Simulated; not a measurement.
# PtSe2 (Sudovikovite, P-3m1): energy less the reference against volume, fitted and tested on a withheld row

The database entry behind the starting cell has ideal inner coordinates that were not refined, so it need not match the best structure at ambient conditions.

System: PtSe2 (Sudovikovite, P-3m1), 2 Se and 1 Pt in the cell. From the study “PtSe2 (Sudovikovite, P-3m1): zone-centre modes under pressure”.

Method: DFT PBEsol+D3(BJ), scalar-relativistic, plane waves, PAW; PAW set soft_1. Settings shared by all rows: cutoff 420 eV, 15×15×8 k-mesh. Spin-orbit coupling is left out, which can matter for the heavy elements here. The PAW files were made for PBE; the program adapts parts of them to the functional of the run, but their partial waves stay those of PBE, an approximation that was not tested in this session. Only the zone centre was solved, so an instability at another wavevector cannot show here.

Each row is one cell with its response, relaxed at fixed volume as far as symmetry leaves anything free; energies are extrapolated to zero smearing, and E0 is that at rest; shape and atoms are relaxed in each cell where symmetry leaves them free; all runs use 15×15×8 k points and Methfessel-Paxton smearing of 0.2 eV.

Results; the value marked ? is withheld:

| volume (Å³/atom) | energy less the reference (meV/atom) |
| --- | --- |
| 16.818 | 65.29 |
| 17.192 | 39.51 |
| 17.565 | 20.96 |
| 17.939 | 8.74 |
| 18.313 | 2.04 |
| 18.5 | 0.49 |
| 18.687 | 0.00 |
| 19.06 | ? |
| 19.434 | 6.81 |
| 19.808 | 14.27 |

**Question.** Fit the rows given and predict the energy less the reference at volume = 19.06 Å³/atom.

**Law.** Energy against volume follows the Birch–Murnaghan form, which is a polynomial in the Eulerian strain: third order, a cubic in t = (V/18.5)^(−2/3) − 1. In symbols, E = c0 + c1 t + c2 t² + c3 t³, with energy less the reference in meV/atom.

**Fit.** Least squares on 9 rows gives c0 = 0.51351, c1 = 155.596, c2 = 11372.3 and c3 = 20118.1.

| volume (Å³/atom) | t | computed | fit | computed − fit |
| --- | --- | --- | --- | --- |
| 16.818 | 0.06561 | 65.29 | 65.358 | -0.068 |
| 17.192 | 0.050099 | 39.51 | 39.382 | 0.128 |
| 17.565 | 0.03518 | 20.96 | 20.938 | 0.022 |
| 17.939 | 0.020741 | 8.74 | 8.813 | -0.073 |
| 18.313 | 0.006796 | 2.04 | 2.102 | -0.062 |
| 18.5 | 0 | 0.49 | 0.514 | -0.024 |
| 18.687 | -0.0066825 | 0.00 | -0.024 | 0.024 |
| 19.434 | -0.032302 | 6.81 | 6.676 | 0.134 |
| 19.808 | -0.044522 | 14.27 | 14.353 | -0.083 |

The slope vanishes at t = -0.00697, so the minimum lies at V = 18.5 × (1 + t)^(−3/2) = 18.7 Å³/atom. There B = V d²E/dV² = (4/9)(1 + t)² (d²E/dt²) / V = 82.3 GPa.

**Prediction.** At volume = 19.06 Å³/atom, t = -0.019684, so the law predicts 1.704 meV/atom. The computed value is 1.83 meV/atom, 0.126 above the prediction. The row lies between fitted rows, so this is an interpolation. The miss is 1.6 times the rms residual of the fit, 0.079.

Measured cost of this study's runs, whether or not they are used above (PBEsol+D3(BJ), PtSe2, 3 atoms, k-mesh 15×15×8, cutoff 420 eV), all on 4 threads of Arm Neoverse V1, shared host:

| run | runs | wall time |
| --- | --- | --- |
| cell relaxation | 11 | 19 to 38 s each |
| DFPT phonons | 10 | 1.7 to 2 min each |

[Hosts, paths, dates, database ids (printed as entryN), source tags and the programs' standing remarks are cut or masked in the printed files.]
